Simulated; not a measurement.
Computed results, one entry a study.

```json
{"subject": "The energy per atom of CdCl2 (R-3m)", "lattice_ang": [[1.9104, 1.103, 6.2391], [-1.9104, 1.103, 6.2391], [0.0, -2.206, 6.2391]], "atoms": [["Cd", 1.0, 1.0, 1.0], ["Cl", 0.7429, 0.7429, 0.7429], ["Cl", 0.2571, 0.2571, 0.2571]], "method": "plane-wave PAW DFT, PBEsol; relaxation of a reference phase for chemical potentials; PAW set soft_1", "program": "unnamed code", "settings": "cutoff 420 eV, 8×8×8 k-mesh, smearing width 0.01 eV, PAW set soft 1", "cost": "1 run, 11 s in all on 4 threads of Arm Neoverse V1, shared host (the runs of this entry)", "results": {"formation_energy_from_cd_hcp_and_cl_cl2_molecule": "-1.151 eV/atom", "volume_per_atom_start_and_end": "26.22 and 26.29 Å³", "cell_vectors_at_the_end_lengths": "6.618, 6.618, 6.618 Å"}}
```

[Logs are printed without paths, hosts, clocks, repeated set-up lines and the standing remarks that a program may print on its own settings, such as how far it seeks lower states.]

[Hosts, paths, dates, database ids (printed as entryN), source tags and the programs' standing remarks are cut or masked in the printed files.]
